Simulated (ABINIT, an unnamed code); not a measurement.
# KIO3 (R3): G0W0 on several meshes in ABINIT

Aim: the GW shift of KIO3 (R3) against the k mesh.

Main program and level: ABINIT 10.8.3; PBEsol and many-body steps on it, plane waves.

## (1) Starting point

Symmetry: R3, No. 146, trigonal system. The conventional cell has a = 6.310 Å, b = 6.310 Å, c = 8.037 Å, α = 90.00°, β = 90.00°, γ = 120.00°. K has 12 O at 2.99 to 3.54 Å nearest. I has 3 O at 1.84 Å nearest. O has 2 I at 1.84 to 2.72 Å and 4 K at 2.99 to 3.54 Å nearest. Farther neighbours and most contacts between anions are not listed.

The cell and positions are those that the Materials Project relaxed with its own functionals (PBE, PBE+U or r2SCAN), kept fixed. Spin-orbit coupling is left out unless a step names it.

## (2) Empty states on the mesh, 2×2×2 mesh, 183 bands

This step: ABINIT 10.8.3; DFT, PBEsol, plane waves, norm-conserving pseudopotentials.

The sums over transitions need many empty states on a uniform mesh; this step solves for them.

run.abi

```
acell 3*1.0 Angstrom
rprim 
  3.155098949409 1.821597227778 2.678999402088
  -3.155098949409 1.821597227778 2.678999402088
  0.000000000000 -3.643194455506 2.678999402123
ntypat 3
znucl 19 53 8
natom 5
typat 1 2 3 3 3
xred 
  0.505789000000 0.505789000000 0.505789000000
  0.004742000000 0.004742000000 0.004742000000
  0.599984000000 0.035378000000 0.057337000000
  0.035378000000 0.057337000000 0.599984000000
  0.057337000000 0.599984000000 0.035378000000
pp_dirpath "pseudos"
pseudos "K.upf, I.upf, O.upf"
ecut 36
ngkpt 2 2 2
nshiftk 1
shiftk 0 0 0
kptopt 1
chksymbreak 0
iscf -2
irdden 1
istwfk *1
nband 183
nbdbuf 16
tolwfr 1e-09
nstep 60
prtvol 0
indata_prefix "in"
outdata_prefix "out"
tmpdata_prefix "tmp"
```

Command:

```bash
OMP_NUM_THREADS=1 mpirun -n 4 abinit run.abi > log
```

Numbers of over 12 decimals in the logs are rounded to 6 here.

Output:

```text
.Version 10.8.3 of ABINIT. v10.8.2 released Aug 2026.

 Symmetries : space group R3 (#146); Bravais hR (rhombohedral)
[... echo of the input left out ...]
== DATASET  1 ==================================================================
-   mpi_nproc: 4, omp_nthreads: 1 (-1 if OMP is not activated)

--- !DatasetInfo
iteration_state: {dtset: 1, }
dimensions: {natom: 5, nkpt: 4, mband: 183, nsppol: 1, nspinor: 1, nspden: 1, mpw: 6433, }
cutoff_energies: {ecut:  36.0, pawecutdg:  -1.0, }
[...]
2.69963    2.71521    2.72294    2.72294    2.73724    2.73724    2.74827    2.75304
   2.77736    2.80709    2.85055    2.85055    2.85569    2.86044    2.86044    2.89647
   2.90239    2.90239    2.91273    2.91284    2.92340    2.95573    2.96758
 prteigrs : prtvol=0 or 1, do not print more k-points.

== END DATASET(S) ==============================================================
================================================================================

 -outvars: echo values of variables after computation  --------
            nband         183
             nkpt           4
          spgroup         146
 [... the other variables as echoed above ...]

 Calculation completed.
```

Run time: 39 s. Hardware: 4 MPI ranks of Arm Neoverse V2, shared host; peak memory 0.41 GiB.

This step gave:

```yaml
gap: 2.457 eV
k_of_the_valence_top: 0.5, 0.5, 0.5
k_of_the_conduction_bottom: 0.5, 0.5, 0.5
least_direct_gap: 2.457 eV
k_points_computed: 4
lowest_point_of_the_top_converged_band_above_the_valence_top: 72.8705 eV
```

On this mesh the gap is 2.457 eV.

The density comes from a self-consistent run that is not shown.

## (3) Screening, 2×2×2 mesh, 78 bands, screening to 114.3 eV

The RPA dielectric matrix is built and inverted for each q.

This step: RPA screening on PBEsol, plane waves, norm-conserving pseudopotentials.

run.abi: that of step 2 with these lines changed.

```diff
@@ -23,10 +23,11 @@
 chksymbreak 0
-iscf -2
-irdden 1
 istwfk *1
-nband 183
-nbdbuf 16
-tolwfr 1e-09
-nstep 60
-prtvol 0
+occopt 1
+irdwfk 1
+optdriver 3
+nband 78
+ecuteps 4.2
+inclvkb 2
+awtr 1
+symchi 1
 indata_prefix "in"
```

Output:

```text
.Version 10.8.3 of ABINIT. v10.8.2 released Aug 2026.

 Symmetries : space group R3 (#146); Bravais hR (rhombohedral)
[... echo of the input left out ...]
== DATASET  1 ==================================================================
-   mpi_nproc: 4, omp_nthreads: 1 (-1 if OMP is not activated)

--- !DatasetInfo
iteration_state: {dtset: 1, }
dimensions: {natom: 5, nkpt: 4, mband: 78, nsppol: 1, nspinor: 1, nspden: 1, mpw: 6433, }
cutoff_energies: {ecut:  36.0, pawecutdg:  -1.0, }
electrons: {nelect:   3.40000000E+01, charge:   0.00000000E+00, occopt:   1.00000000E+00, tsmear:   1.00000000E-02, }

 SCREENING: Calculation of the susceptibility and dielectric matrices

 Based on a program developped by R.W. Godby, V. Olevano, G. Onida, and L. Reining.
 Incorporated in ABINIT by V. Olevano, G.-M. Rignanese, and M. Torrent.
.Using double precision arithmetic ; gwpc =  8

[... cell and pseudopotentials left out ...]
--------------------------------------------------------------------------------

 ==== K-mesh for the wavefunctions ====
 Number of points in the irreducible wedge :     4
[... list of points left out ...]
 Together with  3 symmetry operations and time-reversal symmetry
 yields     8 points in the full Brillouin Zone.

 ==== Q-mesh for the screening function ====
 Number of points in the irreducible wedge :     4
[... list of points left out ...]
 Together with  3 symmetry operations and time-reversal symmetry
 yields     8 points in the full Brillouin Zone.

 setmesh: FFT mesh size selected  =    32x   32x   32
          total number of points  =        32768

 vcoul_init : cutoff-mode = AUXILIARY_FUNCTION
 q-points for optical limit:   1
     1)      0.000010    0.000020    0.000030

- screening: taking advantage of time-reversal symmetry
- Maximum band index for partially occupied states nbvw = 17
- Remaining bands to be divided among processors   nbcw = 61
- Number of bands treated by each node ~15

 Number of electrons calculated from density =   34.0000; Expected =   34.0000
 average of density, n =  0.054537
 r_s =    1.6358
 omega_plasma =   22.5269 [eV]

 calculating chi0 at frequencies [eV] :
  1    0.000000E+00    0.000000E+00
  2    0.000000E+00    2.252694E+01

--------------------------------------------------------------------------------
  q-point number  1        q = ( 0.000000, 0.000000, 0.000000) [r.l.u.]
--------------------------------------------------------------------------------
[... chi0 elements left out ...]
 For q-point:  0.000010 0.000020 0.000030
  dielectric constant =   4.2863
  dielectric constant without local fields =   5.0708

  Average fulfillment of the sum rule on Im[epsilon] for q-point    1 :     48.96  [%]
[... wings left out ...]
  q-point number  2        q = ( 0.500000, 0.000000, 0.000000) [r.l.u.]
--------------------------------------------------------------------------------
[... chi0 elements left out ...]
  Average fulfillment of the sum rule on Im[epsilon] for q-point    2 :     57.89  [%]

 [... 2 further q-points ...]
```

Run time: 8.9 s. Hardware: 4 MPI ranks; peak memory 0.69 GiB; 35 s of CPU time.

This step gave:

| Quantity | Value |
| --- | --- |
| ε∞ with local fields, on this mesh, along the program's q direction | 4.286 |
| the same without local fields | 5.071 |
| plasma frequency | 22.53 eV |
| plane waves in the screening matrix | 251 |

Local fields lower ε∞ by 15 %. On a Γ-centred mesh this coarse the value itself is usually too large, while a short band sum pulls it down.

## (4) 2×2×2

The self-energy is evaluated for the states that the input lists, and the levels follow from it, in one-shot runs by the linearised quasiparticle equation.

This step: G0W0 on PBEsol, plane waves, norm-conserving pseudopotentials.

run.abi: that of step 3 with these lines changed.

```diff
@@ -26,8 +26,17 @@
 irdwfk 1
-optdriver 3
+optdriver 4
 nband 78
+gwcalctyp 0
+ecutsigx 36
+symsigma 1
+nkptgw 2
+kptgw 
+  0.5000000000 0.5000000000 0.5000000000
+  0.0000000000 0.0000000000 0.0000000000
+bdgw 
+  16 19
+  15 20
 ecuteps 4.2
-inclvkb 2
-awtr 1
-symchi 1
+irdscr 1
+ppmodel 1
 indata_prefix "in"
```

Output:

```text
.Version 10.8.3 of ABINIT. v10.8.2 released Aug 2026.

 Symmetries : space group R3 (#146); Bravais hR (rhombohedral)
[... echo of the input left out ...]
== DATASET  1 ==================================================================
-   mpi_nproc: 4, omp_nthreads: 1 (-1 if OMP is not activated)

--- !DatasetInfo
iteration_state: {dtset: 1, }
dimensions: {natom: 5, nkpt: 4, mband: 78, nsppol: 1, nspinor: 1, nspden: 1, mpw: 6433, }
cutoff_energies: {ecut:  36.0, pawecutdg:  -1.0, }
electrons: {nelect:   3.40000000E+01, charge:   0.00000000E+00, occopt:   1.00000000E+00, tsmear:   1.00000000E-02, }

 SIGMA: Calculation of the GW corrections

 Based on a program developped by R.W. Godby, V. Olevano, G. Onida, and L. Reining.
 Incorporated in ABINIT by V. Olevano, G.-M. Rignanese, and M. Torrent.
.Using double precision arithmetic ; gwpc =  8

[... cell and pseudopotentials left out ...]
--------------------------------------------------------------------------------

 ==== K-mesh for the wavefunctions ====
 Number of points in the irreducible wedge :     4
[... list of points left out ...]
 Together with  3 symmetry operations and time-reversal symmetry
 yields     8 points in the full Brillouin Zone.

 ==== Q-mesh for screening function ====
 Number of points in the irreducible wedge :     4
[... list of points left out ...]
 Together with  3 symmetry operations and time-reversal symmetry
 yields     8 points in the full Brillouin Zone.

 vcoul_init : cutoff-mode = AUXILIARY_FUNCTION
 q-points for optical limit:   1
     1)      0.000010    0.000020    0.000030
 setmesh: FFT mesh size selected  =    48x   48x   48
          total number of points  =       110592

 Number of electrons calculated from density =   34.0000; Expected =   34.0000
 average of density, n =  0.054537
 r_s =    1.6358
 omega_plasma =   22.5269 [eV]

 === KS Band Gaps ===
  >>>> For spin  1
   Minimum direct gap =   2.4574 [eV], located at k-point      :   0.5000  0.5000  0.5000
   Fundamental gap    =   2.4574 [eV], Top of valence bands at :   0.5000  0.5000  0.5000
                                       Bottom of conduction at :   0.5000  0.5000  0.5000
 SIGMA fundamental parameters:
 PLASMON POLE MODEL  1
 number of plane-waves for SigmaX                 6433
 number of plane-waves for SigmaC and W            251
 number of plane-waves for wavefunctions          6433
 number of bands                                    78
 number of independent spin polarizations            1
 number of spinorial components                      1
 number of k-points in IBZ                           4
 number of q-points in IBZ                           4
 number of symmetry operations                       3
 number of k-points in BZ                            8
 number of q-points in BZ                            8
 number of frequencies for dSigma/dE                 9
 frequency step for dSigma/dE [eV]                0.25
 number of omega for Sigma on real axis              0
 max omega for Sigma on real axis  [eV]           0.00
 zcut for avoiding poles [eV]                     0.10

 EPSILON^-1 parameters (SCR file):
 dimension of the eps^-1 matrix on file            251
 dimension of the eps^-1 matrix used               251
 number of plane-waves for wavefunctions          6433
 number of bands                                    78
 number of q-points in IBZ                           4
 number of frequencies                               2
 number of real frequencies                          1
 number of imag frequencies                          1

 matrix elements of self-energy operator (all in [eV])

 Perturbative Calculation

--- !SelfEnergy_ee
iteration_state: {dtset: 1, }
kpoint     : [   0.500,    0.500,    0.500, ]
spin       : 1
KS_gap     :    2.457
QP_gap     :    4.195
Delta_QP_KS:    1.738
data: !SigmaeeData |
     Band     E0 <VxcDFT>   SigX SigC(E0)      Z dSigC/dE  Sig(E)    E-E0       E
       16   1.318 -19.348 -24.620   4.984   0.757  -0.322 -19.566  -0.218   1.100
       17   1.914 -16.956 -20.562   3.248   0.785  -0.273 -17.237  -0.281   1.633
       18   4.371 -13.616  -9.527  -2.292   0.811  -0.233 -12.159   1.457   5.828
       19   4.371 -13.616  -9.527  -2.292   0.811  -0.233 -12.159   1.457   5.828

--- !SelfEnergy_ee
iteration_state: {dtset: 1, }
kpoint     : [   0.000,    0.000,    0.000, ]
spin       : 1
KS_gap     :    5.973
QP_gap     :    7.274
Delta_QP_KS:    1.301
data: !SigmaeeData |
     Band     E0 <VxcDFT>   SigX SigC(E0)      Z dSigC/dE  Sig(E)    E-E0       E
       15   0.613 -18.621 -23.990   4.933   0.758  -0.320 -18.952  -0.331   0.282
       16   0.613 -18.621 -23.990   4.933   0.758  -0.320 -18.952  -0.331   0.282
       17   0.870 -18.685 -24.138   5.047   0.756  -0.324 -18.992  -0.307   0.563
       18   6.843  -9.380  -5.052  -3.148   0.843  -0.186  -8.385   0.994   7.837
       19   8.373 -16.604 -10.953  -3.043   0.786  -0.273 -14.555   2.048  10.422
       20   8.373 -16.604 -10.953  -3.043   0.786  -0.273 -14.555   2.048  10.422

== END DATASET(S) ==============================================================
================================================================================

 -outvars: echo values of variables after computation  --------
           etotal      0.0000000000E+00
            nband          78
             nkpt           4
          spgroup         146
 [... the other variables as echoed above ...]

 Calculation completed.
```

Run time: 4.9 s. Hardware: 4 MPI ranks; peak memory 0.48 GiB; 19 s of CPU time.

Numbers from this step:

```
G0W0 gap on the points computed              : 4.195 eV
starting gap on the mesh                     : 2.457 eV
k of the valence top                         : 0.5, 0.5, 0.5
k of the conduction bottom                   : 0.5, 0.5, 0.5
Z at the valence top                         : 0.785
Z at the conduction bottom                   : 0.811
least direct G0W0 gap on the computed points : 4.195 eV
```

The gap on the mesh goes from 2.46 eV to 4.20 eV, a correction of +1.74 eV.

## (5) Empty states on the mesh, 4×4×4 mesh, 84 bands

This step: DFT, PBEsol, plane waves, norm-conserving pseudopotentials.

run.abi: that of step 4 with these lines changed.

```diff
@@ -18,3 +18,3 @@
 ecut 36
-ngkpt 2 2 2
+ngkpt 4 4 4
 nshiftk 1
@@ -23,20 +23,10 @@
 chksymbreak 0
+iscf -2
+irdden 1
 istwfk *1
-occopt 1
-irdwfk 1
-optdriver 4
-nband 78
-gwcalctyp 0
-ecutsigx 36
-symsigma 1
-nkptgw 2
-kptgw 
-  0.5000000000 0.5000000000 0.5000000000
-  0.0000000000 0.0000000000 0.0000000000
-bdgw 
-  16 19
-  15 20
-ecuteps 4.2
-irdscr 1
-ppmodel 1
+nband 84
+nbdbuf 6
+tolwfr 1e-09
+nstep 60
+prtvol 0
 indata_prefix "in"
```

Output:

```text
.Version 10.8.3 of ABINIT. v10.8.2 released Aug 2026.

 Symmetries : space group R3 (#146); Bravais hR (rhombohedral)
[... echo of the input left out ...]
== DATASET  1 ==================================================================
-   mpi_nproc: 4, omp_nthreads: 1 (-1 if OMP is not activated)

--- !DatasetInfo
iteration_state: {dtset: 1, }
dimensions: {natom: 5, nkpt: 14, mband: 84, nsppol: 1, nspinor: 1, nspden: 1, mpw: 6464, }
cutoff_energies: {ecut:  36.0, pawecutdg:  -1.0, }
[...]
1.28392    1.28392    1.29494    1.36028    1.36028    1.36045    1.40649    1.40649
   1.43579    1.44168    1.44168    1.47067    1.47067    1.49742    1.50639    1.52910
   1.52910    1.54032    1.54032    1.55803
 prteigrs : prtvol=0 or 1, do not print more k-points.

== END DATASET(S) ==============================================================
================================================================================

 -outvars: echo values of variables after computation  --------
            nband          84
             nkpt          14
          spgroup         146
 [... the other variables as echoed above ...]

 Calculation completed.
```

The job ended after 49 s (4 MPI ranks; peak memory 0.41 GiB).

Numbers from this step:

| Item | Value |
| --- | --- |
| gap | 2.457 eV |
| k of the valence top | 0.5, 0.5, 0.5 |
| k of the conduction bottom | 0.5, 0.5, 0.5 |
| least direct gap | 2.457 eV |
| k points computed | 14 |
| lowest point of the top converged band, above the valence top | 38.83 eV |

On this mesh the gap is 2.457 eV.

(Continued in part 2 of 2.)

[Paths, hosts, dates, memory and timing lines, banners, echoed tables and standing remarks are left out of the program output.]

[Logs are printed without paths, hosts, clocks, repeated set-up lines and the standing remarks that a program may print on its own settings, such as how far it seeks lower states.]

[Runs of the session that timed out or met a known fault of the program may be left out.]

[Hosts, paths, dates, database ids (printed as entryN), source tags and the programs' standing remarks are cut or masked in the printed files.]

[G0W0 gaps are taken among the corrected bands and points alone; a level outside them can change the order at an edge.]

[Where the unnamed code stands beside ABINIT at settings called matched, ABINIT's density can come from a denser mesh and the files from another edition; pairs whose starting gaps differed by over 0.03 eV were left out, so agreement reads better than it is.]
